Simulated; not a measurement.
## NiHO2 monolayer: parallel and opposed starts

A self-consistent run ends on one state, which hangs on the start. Several orders of NiHO2 monolayer are therefore started and their energies compared.

Calculated with an electronic-structure code; PBE with U = 6 eV on Ni d; plane-wave spin-polarised DFT, collinear, PAW, relaxation of atoms; PAW set soft_1.

**1. Set-up**

The cell holds 4 atoms: 1 Ni, 2 O and 1 H. Cell: a = 3.032 Å, b = 2.853 Å, c = 18.051 Å, α = 90.0°, β = 90.0°, γ = 118.1°. It derives from NiHO2. one layer cut from the bulk crystal, unrelaxed, 15 A of vacuum. Vacuum lies along c.

**2. A first, coarse relaxation**

The atoms that the input leaves free are moved downhill until their forces fall under the threshold; the cell stays fixed.

File input.yaml:

```yaml
crystal:
  lattice:
    - [3.032253, 0.0, 0.0]
    - [-1.341707, 2.517263, 0.0]
    - [0.0, 0.0, 18.051092]
  atoms:
    - { symbol: Ni, position: [0.418815, 0.209408, 0.469673], spin: 2.0 }
    - { symbol: O, position: [0.717455, 0.858728, 0.525314] }
    - { symbol: O, position: [0.119719, 0.55986, 0.415487] }
    - { symbol: H, position: [0.639403, 0.819701, 0.584513] }
magnetization:
  spin_polarized: true
kpoints:
  mp_grid: { grid: [8, 8, 1] }
hamiltonian:
  xc: pbe
  hubbard:
    sites: [{ species: Ni, l: d, u_eff: 6.0 }]
    projectors: ortho-atomic
  pseudopotentials: { kind: paw, paw: { folder: soft_1 } }
scf:
  occupations: { method: fermi_dirac, width: 0.02 }
  lower_state_search: "off"
relax:
  adjacent_minimum: "off"
  f_tol: 0.05
  max_steps: 40
```

Launch:

```bash
> dft run input.yaml --threads 4 --pin off --max-ram 8192MiB --backend cpu --events-out ev --progress --plain --runs-dir out
```

Numbers of over 12 decimals in the logs are rounded to 6 here.

What it wrote:

```text
Warning: the atoms were moved onto the symmetric positions of the space group found under crystal.symmetry.tolerance 1.0e-5 (fractional; no operation is sought that the atoms, as they stand in a round, miss by more than twice it, and no atom is moved by as much as it), and the run uses the moved positions. Before a round's move an operation carried an atom to 4.28e-6 Å from where it should land, the largest such dist [...]
Engine: dft, x86_64-unknown-linux-gnu
Pseudopotentials: kind: paw
Pseudopotential: Ni, paw, valence charge 18, recommended cutoff 420 eV (normal), soft_1/Ni.paw
Pseudopotential: O, paw, valence charge 6, recommended cutoff 420 eV (normal), soft_1/O.paw
Pseudopotential: H, paw, valence charge 1, recommended cutoff 420 eV (normal), soft_1/H.paw
Functional definition: PBE
  parameter kappa = 0.804
  parameter beta = 0.066725
  exchange = pbe_x(kappa = kappa, mu = beta*pi^2/3)
  correlation = pbe_c(beta = beta)
Crystal: 4 atoms, lattice volume = 137.784 Å³
Basis set: ecut = 420 eV, 2665 PW (Γ), exchange–correlation on 48×40×250 points (8 copies of the dense FFT grid, shifted against one another)
Bands: 21, of which v1, the nominal top of the filled ones, is band 16 counted from 1 (15 counted from 0)
Symmetry: 2 space group operations
Space group: Cm (ITA 8), of the structure as read, at distance tolerance 5.2e-5 Å
Magnetic group: BNS 8.32 (UNI 39), of the structure as read, at distance tolerance 5.2e-5 Å
k-points: 21 of 64 (time reversal used)
Non-local potential: Ni, projectors of the file, l = 0: 3, l = 1: 2, l = 2: 3, l = 3: 1
Non-local potential: O, projectors of the file, l = 0: 2, l = 1: 2, l = 2: 1
Non-local potential: H, projectors of the file, l = 0: 2, l = 1: 1
PAW form: soft (Blöchl's): semilocal exchange-correlation on the pseudo side does not see the compensation charge
PAW one-centre angular grid: Ni, 590 points (default); XC on 64 Gauss nodes
PAW one-centre angular grid: O, 110 points (default); XC on 64 Gauss nodes
PAW one-centre angular grid: H, 110 points (default); XC on 64 Gauss nodes
Initial density: superposition of atomic densities (neutral atoms: chi_scale 0, normalization atom)
Starting moments: Σ|m| = 2 μB on 1 of 4 sites
Initial wavefunctions: pseudopotential atomic-orbital guess
Functional: x = pbe(κ = 0.804, μ = 0.219515), c = pbe(β = 0.066725)
SCF iter   1: F=—  HF=-6985.411977 eV  |F-HF|=—  |Δ(HF+E_count)|=         —  Δρ=4.94e-2 (↑4.94e-2 ↓4.76e-2)  dr2=1.15e1  dr2_m=8.03e-1  M=2.751 μB ∫|m|=2.754 μB  β_m=0.30  ethr=3.10e-3  ⟨swp⟩=7.5  Hψ=4805  notcnv=0
preconditioner: auto → none  [metal: Δε(μ)=0.021 eV  Ē_g=13.942 eV  σ=0.020 eV  W_gap=0.25  n_scr=12 (ndim 8)  ℏωp=15.2 eV  f_vac=0.695  D(μ)=4.20/eV (n_scr^D=12)  sad-step TF]
SCF iter   2: F=—  HF=-6984.992775 eV  |F-HF|=—  |Δ(HF+E_count)|=   4.19e-1  Δρ=7.26e-2 (↑2.18e-2 ↓7.26e-2)  dr2=5.89e0  dr2_m=2.06e0  M=1.002 μB ∫|m|=1.222 μB  β_m=0.30  ethr=3.10e-3  ⟨swp⟩=2.8  Hψ=1960  notcnv=0  defer=32
SCF iter   3: F=—  HF=-6984.591945 eV  |F-HF|=—  |Δ(HF+E_count)|=   4.01e-1  Δρ=3.61e-2 (↑3.61e-2 ↓2.22e-2)  dr2=1.06e0  dr2_m=7.26e-1  M=1.417 μB ∫|m|=1.629 μB  β_m=0.30  ethr=3.10e-3  ⟨swp⟩=3.3  Hψ=2198  notcnv=0  defer=46
Mixer restart at iter 3: flushing history
spin-set hold released at iteration 3 (the charge has settled, or the pull on large starting moments outlasts its swing): the magnetisation degrees of freedom join the quasi-Newton model from the next iteration; the mixer history was flushed
SCF iter   4: F=—  HF=-6985.136909 eV  |F-HF|=—  |Δ(HF+E_count)|=   5.45e-1  Δρ=4.50e-2 (↑2.34e-2 ↓4.50e-2)  dr2=2.05e0  dr2_m=1.06e0  M=1.000 μB ∫|m|=1.433 μB  β_m=0.36  ethr=3.10e-3  ⟨swp⟩=2.5  Hψ=1700  notcnv=0  defer=45
[...]
SCF iter  14: F=—  HF=-6985.631066 eV  |F-HF|=—  |Δ(HF+E_count)|=   4.73e-5  Δρ=1.36e-4 (↑1.36e-4 ↓1.28e-4)  dr2=7.60e-5  dr2_m=2.39e-6  M=1.000 μB ∫|m|=1.786 μB  β_m=0.72  ethr=1.59e-7  ⟨swp⟩=5.0  Hψ=3016  notcnv=0
SCF iter  15: F=—  HF=-6985.631066 eV  |F-HF|=—  |Δ(HF+E_count)|=   3.54e-8  Δρ=1.02e-4 (↑9.96e-5 ↓1.02e-4)  dr2=4.93e-5  dr2_m=8.92e-7  M=1.000 μB ∫|m|=1.789 μB  β_m=0.56  ethr=1.59e-7  ⟨swp⟩=2.9  Hψ=3055  notcnv=0
SCF iter  16: F=-6985.631061 eV  HF=-6985.631060 eV  |F-HF|=6.50e-7  |Δ(HF+E_count)|=   5.38e-6  Δρ=2.79e-5 (↑1.74e-5 ↓2.79e-5)  dr2=7.07e-7  dr2_m=3.78e-7  M=1.000 μB ∫|m|=1.788 μB  ethr=1.59e-7  ⟨swp⟩=4.0  Hψ=2625  notcnv=0
SCF 1 converged in 16 iterations: F = -6985.631061 eV  dr2 = 7.07e-7
[... from here on, the SCF cycles and remarks between the steps are left out, and one step in 2 is shown ...]
relax step   1: F+E_penalty+E_count = -6985.63106081 eV  Δ(F+E_penalty+E_count) = +0.000e0 eV  max|allowed force component| = 4.783e0 eV/Å  Δτ_max = 0.0000 Å  (16 SCF iters, dr2 threshold 6.25e-5 eV, accepted)
relax step   2: F+E_penalty+E_count = -6985.90282526 eV  Δ(F+E_penalty+E_count) = -2.718e-1 eV  max|allowed force component| = 2.437e0 eV/Å  Δτ_max = 0.0465 Å  (9 SCF iters, dr2 threshold 1.00e-4 eV, accepted)
relax step   4: F+E_penalty+E_count = -6985.99152226 eV  Δ(F+E_penalty+E_count) = -1.373e-2 eV  max|allowed force component| = 7.162e-2 eV/Å  Δτ_max = 0.0187 Å  (6 SCF iters, dr2 threshold 1.00e-4 eV, accepted)
relax step   6: F+E_penalty+E_count = -6985.99756606 eV  Δ(F+E_penalty+E_count) = -3.620e-3 eV  max|allowed force component| = 5.959e-2 eV/Å  Δτ_max = 0.0500 Å  (15 SCF iters, accepted)
relax step   8: F+E_penalty+E_count = -6986.00280438 eV  Δ(F+E_penalty+E_count) = -5.238e-3 eV  max|allowed force component| = 2.244e-1 eV/Å  Δτ_max = 0.0960 Å  (16 SCF iters, accepted)
relax step  10: F+E_penalty+E_count = -6986.00809879 eV  Δ(F+E_penalty+E_count) = +5.742e-4 eV  max|allowed force component| = 5.793e-1 eV/Å  Δτ_max = 0.1496 Å  (13 SCF iters, dr2 threshold 1.40e-5 eV, rejected (line search))
relax step  12: F+E_penalty+E_count = -6986.01302988 eV  Δ(F+E_penalty+E_count) = -1.231e-3 eV  max|allowed force component| = 1.761e-1 eV/Å  Δτ_max = 0.0730 Å  (9 SCF iters, dr2 threshold 5.63e-6 eV, accepted)
relax step  14: F+E_penalty+E_count = -6986.01402861 eV  Δ(F+E_penalty+E_count) = -1.835e-6 eV  max|allowed force component| = 1.571e-2 eV/Å  Δτ_max = 0.0000 Å  (6 SCF iters, accepted)
SCF converged after 6 iterations
Magnetization: 1.0000 μB (16.0000 up, 15.0000 down)
Absolute magnetization: 1.7816 μB (∫|ρ↑−ρ↓|, with the PAW one-centre terms)
Spin contamination: 0.2906 ħ² per cell (⟨S²⟩ above its minimum at these occupations)
Per-site moments (μB) at R_I (Å): [(1.261893, 0.783880), (-0.00964108, 0.401911), (-0.285533, 0.783880), (0.00294436, 0.401911)]
Free energy (F): -6986.014029 eV
Harris-Foulkes:  -6986.014029 eV  (|F-HF|=4.04e-8)
Internal energy: -6986.013056 eV  (E = F + TS)
E sigma→0 (E₀):  -6986.013542 eV
Entropy (-TS):   -0.000973 eV (-0.243 meV/atom)
Fermi energy:    -2.487989 eV
--- Per-component energies (eV) ---
  E_band       = -824.317353
  E_kinetic    = 678.838820
  E_local      = -28215.260558  (includes V_loc(G=0)·N_el)
  E_nonlocal   = -10.029926
  E_hartree    = 13877.272903
  E_xc         = -261.492477
  E_vxc        = -335.092111  (∫ρ·V_xc dr)
  E_hubbard    = 1.657880  (on-site DFT+U / exact-exchange correction)
  E_vhub       = -21.540715  (the Hubbard potential's part of the band-sum identity)
  E_paw        = -1977.569123  (= ΣΔE_a)
  E_vpaw       = -675.783362  (= ΣTr[D̂ρ^β])
  E_aug_tail   = 0.001424  (compensation charges beyond the density's cutoff)
  E_ewald      = 8920.568002
  E_smearing   = -0.000973  (= −TS)
  E_closure    = -0.000000  (closes the sum)
  Σ components = -6986.014029   (vs F -6986.014029, Δ=0.00e0)
--- Forces (eV/Å), atoms counted from 1 ---
  atom   1  Ni     0.00371744     0.00198140     0.01573835
  atom   2  O     -0.00607182    -0.00323629    -0.00920176
  atom   3  O      0.00586047     0.00312365    -0.01443176
  atom   4  H     -0.00343630    -0.00183155     0.00801277
  max |Σ_I F_I| component: 1.18e-4 eV/Å
Occupation matrices written to <dir>
--- Relaxed structure (14 steps of the walk, 12 accepted, 0 SCFs on fresh bases) ---
  F+E_penalty+E_count = -6986.01402861 eV   max|allowed force component| = 1.571e-2 eV/Å
  atoms:
    - { symbol: Ni, position: [0.497871, 0.248936, 0.467433] }
    - { symbol: O, position: [0.734028, 0.867014, 0.535386] }
    - { symbol: O, position: [0.175077, 0.587539, 0.416935] }
    - { symbol: H, position: [0.488415, 0.744208, 0.575233] }
```

Elapsed: 35 s, on 4 threads of Intel Xeon Platinum 8488C (Sapphire Rapids), shared host; peak memory 0.52 GiB.

The steps of the relaxation:

| step | energy less that of the first step (eV) | largest force component (eV/Å) |
| --- | --- | --- |
| 1 | 0.0000 | 4.7834 |
| 2 | -0.2718 | 2.4370 |
| 3 | -0.3467 | 0.9777 |
| 4 | -0.3605 | 0.0716 |
| 5 | -0.3629 | 0.1063 |
| 6 | -0.3665 | 0.0596 |
| 7 | -0.3647 | 0.8710 |
| 8 | -0.3717 | 0.2244 |
| 9 | -0.3776 | 0.1629 |
| 10 | -0.3770 | 0.5793 |
| 11 | -0.3807 | 0.1106 |
| 12 | -0.3820 | 0.1761 |
| 13 | -0.3830 | 0.0153 |
| 14 | -0.3830 | 0.0157 |

Relaxation steps 7, 10 were tried and not accepted.

Forces are held to the 2 operations that the run works with; a distortion that breaks them can't arise in this run.

The atoms that moved most (Å):

| atom | dx | dy | dz | length |
| --- | --- | --- | --- | --- |
| H4 | -0.357 | -0.190 | -0.168 | 0.437 |
| Ni1 | 0.187 | 0.100 | -0.040 | 0.215 |
| O2 | 0.039 | 0.021 | 0.182 | 0.187 |
| O3 | 0.131 | 0.070 | 0.026 | 0.150 |

The relaxation ends 96 meV an atom lower, with a largest force component of 0.016 eV/Å.

**3. Relaxation**

The relaxation goes on from the geometry reached so far.

input.yaml, the sections that differ from step 2:

```yaml
crystal:
  lattice:
    - [3.03225304, -3.0e-08, 0.0]
    - [-1.34170704, 2.51726298, 0.0]
    - [0.0, 0.0, 18.051092]
  atoms:
    - { symbol: Ni, position: [0.49787142, 0.24893571, 0.46743325], spin: 2.0 }
    - { symbol: O, position: [0.7340277, 0.86701385, 0.5353859] }
    - { symbol: O, position: [0.1750774, 0.5875387, 0.41693494] }
    - { symbol: H, position: [0.48841548, 0.74420774, 0.57523291] }
kpoints:
  mp_grid: { grid: [10, 10, 1] }
relax:
  adjacent_minimum: "off"
  f_tol: 0.01
  max_steps: 60
# magnetization, hamiltonian, scf: as in step 2
```

What it wrote:

```text
[...]
Crystal: 4 atoms, lattice volume = 137.784 Å³
Basis set: ecut = 420 eV, 2665 PW (Γ), exchange–correlation on 48×40×250 points (8 copies of the dense FFT grid, shifted against one another)
Bands: 21, of which v1, the nominal top of the filled ones, is band 16 counted from 1 (15 counted from 0)
Symmetry: 2 space group operations
[...]
k-points: 31 of 100 (time reversal used)
[...]
Starting moments: Σ|m| = 2 μB on 1 of 4 sites
[...]
SCF iter   1: F=—  HF=-6985.705088 eV  |F-HF|=—  |Δ(HF+E_count)|=         —  Δρ=5.85e-2 (↑5.25e-2 ↓5.85e-2)  dr2=1.14e1  dr2_m=1.28e0  M=2.959 μB ∫|m|=2.962 μB  β_m=0.30  ethr=3.10e-3  ⟨swp⟩=7.5  Hψ=7348  notcnv=0
[...]
SCF iter  18: F=-6986.013007 eV  HF=-6986.013007 eV  |F-HF|=3.63e-7  |Δ(HF+E_count)|=   5.62e-6  Δρ=1.26e-5 (↑9.01e-6 ↓1.26e-5)  dr2=1.48e-7  dr2_m=6.74e-8  M=1.000 μB ∫|m|=1.778 μB  ethr=8.06e-9  ⟨swp⟩=4.2  Hψ=4308  notcnv=0
SCF 1 converged in 18 iterations: F = -6986.013007 eV  dr2 = 1.48e-7
[...]
relax step   1: F+E_penalty+E_count = -6986.01300703 eV  Δ(F+E_penalty+E_count) = +0.000e0 eV  max|allowed force component| = 1.343e-2 eV/Å  Δτ_max = 0.0000 Å  (18 SCF iters, dr2 threshold 2.50e-6 eV, accepted)
[...]
SCF 2 converged in 8 iterations: F = -6986.013026 eV  dr2 = 1.83e-8
relax step   2: F+E_penalty+E_count = -6986.01302592 eV  Δ(F+E_penalty+E_count) = -1.889e-5 eV  max|allowed force component| = 8.558e-3 eV/Å  Δτ_max = 0.0008 Å  (8 SCF iters, accepted)
SCF converged after 8 iterations
Magnetization: 1.0000 μB (16.0000 up, 15.0000 down)
Absolute magnetization: 1.7804 μB (∫|ρ↑−ρ↓|, with the PAW one-centre terms)
[...]
Per-site moments (μB) at R_I (Å): [(1.261434, 0.783937), (-0.00951824, 0.401965), (-0.285187, 0.783937), (0.00294401, 0.401965)]
Free energy (F): -6986.013026 eV
[...]
Internal energy: -6986.011710 eV  (E = F + TS)
E sigma→0 (E₀):  -6986.012368 eV
Entropy (-TS):   -0.001315 eV (-0.329 meV/atom)
Fermi energy:    -2.471572 eV
[...]
--- Forces (eV/Å), atoms counted from 1 ---
  atom   1  Ni     0.00009881     0.00005267     0.00851992
  atom   2  O     -0.00589076    -0.00313979    -0.00410613
  atom   3  O      0.00596191     0.00317771    -0.00674485
  atom   4  H     -0.00012666    -0.00006751     0.00217778
  max |Σ_I F_I| component: 1.53e-4 eV/Å
Occupation matrices written to <dir>
--- Relaxed structure (2 steps of the walk, 2 accepted, 0 SCFs on fresh bases) ---
  F+E_penalty+E_count = -6986.01302592 eV   max|allowed force component| = 8.558e-3 eV/Å
  atoms:
    - { symbol: Ni, position: [0.497939, 0.248969, 0.467433] }
    - { symbol: O, position: [0.733843, 0.866922, 0.535393] }
    - { symbol: O, position: [0.175283, 0.587641, 0.416899] }
    - { symbol: H, position: [0.488328, 0.744164, 0.575262] }
```

It took 7.8 s on 4 threads; peak memory 0.53 GiB; 29 s of CPU time.

Hardly anything moved in the relaxation; the energy changed by under 0.2 meV an atom.

**4. Start 1: ferro +**

A self-consistent run from these starting moments shows which magnetic state they lead to.

All moments start parallel, the simplest order.

input.yaml, the sections that differ from step 3:

```yaml
crystal:
  lattice:
    - [3.03225304, -3.0e-08, 0.0]
    - [-1.34170704, 2.51726298, 0.0]
    - [0.0, 0.0, 18.051092]
  atoms:
    - { symbol: Ni, position: [0.49793856, 0.24896928, 0.4674328], spin: 2.0 }
    - { symbol: O, position: [0.73384325, 0.86692162, 0.5353926] }
    - { symbol: O, position: [0.17528268, 0.58764134, 0.41689916] }
    - { symbol: H, position: [0.48832751, 0.74416376, 0.57526244] }
scf:
  occupations: { method: fermi_dirac, width: 0.02 }
checkpoint:
  write: ground.run
  compress: false
  write_wavefunctions: false
  write_every: 100000
# magnetization, kpoints, hamiltonian: as in step 3
# relax: removed
```

What it wrote:

```text
[...]
Crystal: 4 atoms, lattice volume = 137.784 Å³
Basis set: ecut = 420 eV, 2665 PW (Γ)
Bands: 21, of which v1, the nominal top of the filled ones, is band 16 counted from 1 (15 counted from 0)
Symmetry: 2 space group operations
[...]
k-points: 31 of 100 (time reversal used)
[...]
Starting moments: Σ|m| = 2 μB on 1 of 4 sites
[...]
SCF iter   1: F=—  HF=-6985.650637 eV  |F-HF|=—  |Δ(HF+E_count)|=         —  Δρ=5.88e-2 (↑5.19e-2 ↓5.88e-2)  dr2=1.11e1  dr2_m=1.33e0  M=2.940 μB ∫|m|=2.942 μB  β_m=1.00  ethr=3.10e-3  ⟨swp⟩=7.5  Hψ=7336  notcnv=0
[...]
SCF iter  12: F=—  HF=-6985.996477 eV  |F-HF|=—  |Δ(HF+E_count)|=   1.02e-2  Δρ=7.44e-4 (↑7.44e-4 ↓2.24e-4)  dr2=6.00e-4  dr2_m=2.26e-4  M=1.000 μB ∫|m|=1.688 μB  β_m=0.30  ethr=1.39e-5  ⟨swp⟩=2.2  Hψ=2086  notcnv=0  defer=65
[...]
spin-set hold released at iteration 12 (site moments contracting): the magnetisation degrees of freedom join the quasi-Newton model from the next iteration; the mixer history was flushed
SCF iter  13: F=—  HF=-6986.002689 eV  |F-HF|=—  |Δ(HF+E_count)|=   6.21e-3  Δρ=1.19e-3 (↑2.71e-4 ↓1.19e-3)  dr2=2.65e-3  dr2_m=3.70e-4  M=1.000 μB ∫|m|=1.698 μB  β_m=0.57  ethr=1.94e-6  ⟨swp⟩=2.1  Hψ=2159  notcnv=0  defer=65
[...]
SCF iter  27: F=-6986.013028 eV  HF=-6986.013028 eV  |F-HF|=4.46e-10  |Δ(HF+E_count)|=   4.54e-8  Δρ=2.62e-6 (↑2.61e-6 ↓2.62e-6)  dr2=8.90e-9  dr2_m=6.03e-9  M=1.000 μB ∫|m|=1.778 μB  ethr=3.23e-10  ⟨swp⟩=1.5  Hψ=3241  notcnv=0
SCF 1 converged in 27 iterations: F = -6986.013028 eV  dr2 = 8.90e-9
[...]
Symmetry: 1 space group operations
k-points: 52 of 100 (time reversal used)
[...]
SCF iter   4: F=—  HF=-6986.013028 eV  |F-HF|=—  |Δ(HF+E_count)|=   2.00e-6  Δρ=6.43e-6 (↑6.43e-6 ↓6.19e-6)  dr2=1.72e-7  dr2_m=2.32e-9  M=1.000 μB ∫|m|=1.778 μB  ethr=1.87e-7  ⟨swp⟩=1.0  Hψ=4784  notcnv=0
an SCF along what the orbitals of the run's state read of its open shells (or to have them read: on a GPU, or by another smearing), with 1 of the crystal's symmetry operations given up (52 k-points in place of 31), reached no lower state that the run goes on to. This is no proof of a minimum
SCF converged after 27 iterations
Magnetization: 1.0000 μB (16.0000 up, 15.0000 down)
Absolute magnetization: 1.7804 μB (∫|ρ↑−ρ↓|, with the PAW one-centre terms)
[...]
Per-site moments (μB) at R_I (Å): [(1.261413, 0.783937), (-0.00951897, 0.401965), (-0.285161, 0.783937), (0.0029436, 0.401965)]
Free energy (F): -6986.013028 eV
[...]
Internal energy: -6986.011713 eV  (E = F + TS)
E sigma→0 (E₀):  -6986.012370 eV
Entropy (-TS):   -0.001314 eV (-0.329 meV/atom)
Fermi energy:    -2.471376 eV
[...]
Occupation matrices written to <dir>
```

Elapsed: 15 s, on 4 threads; peak memory 0.92 GiB.

Site moment by atom:

| atom | site moment (μB) |
| --- | --- |
| Ni1 | 1.26 |
| O2 | -0.01 |
| O3 | -0.29 |
| H4 | 0.00 |

The run ends ferromagnetic, with moments up to 1.26 μB.

(Continued in part 2 of 2.)

[Logs and program files are shortened in this print: banners, set-up blocks, solver, clock and traceback lines can be left out without a mark of their own.]

[Logs are printed without paths, hosts, clocks, repeated set-up lines and the standing remarks that a program may print on its own settings, such as how far it seeks lower states.]

[Hosts, paths, dates, database ids (printed as entryN), source tags and the programs' standing remarks are cut or masked in the printed files.]

[Where a cell is said to come from a database of computed structures, the database is the Materials Project.]
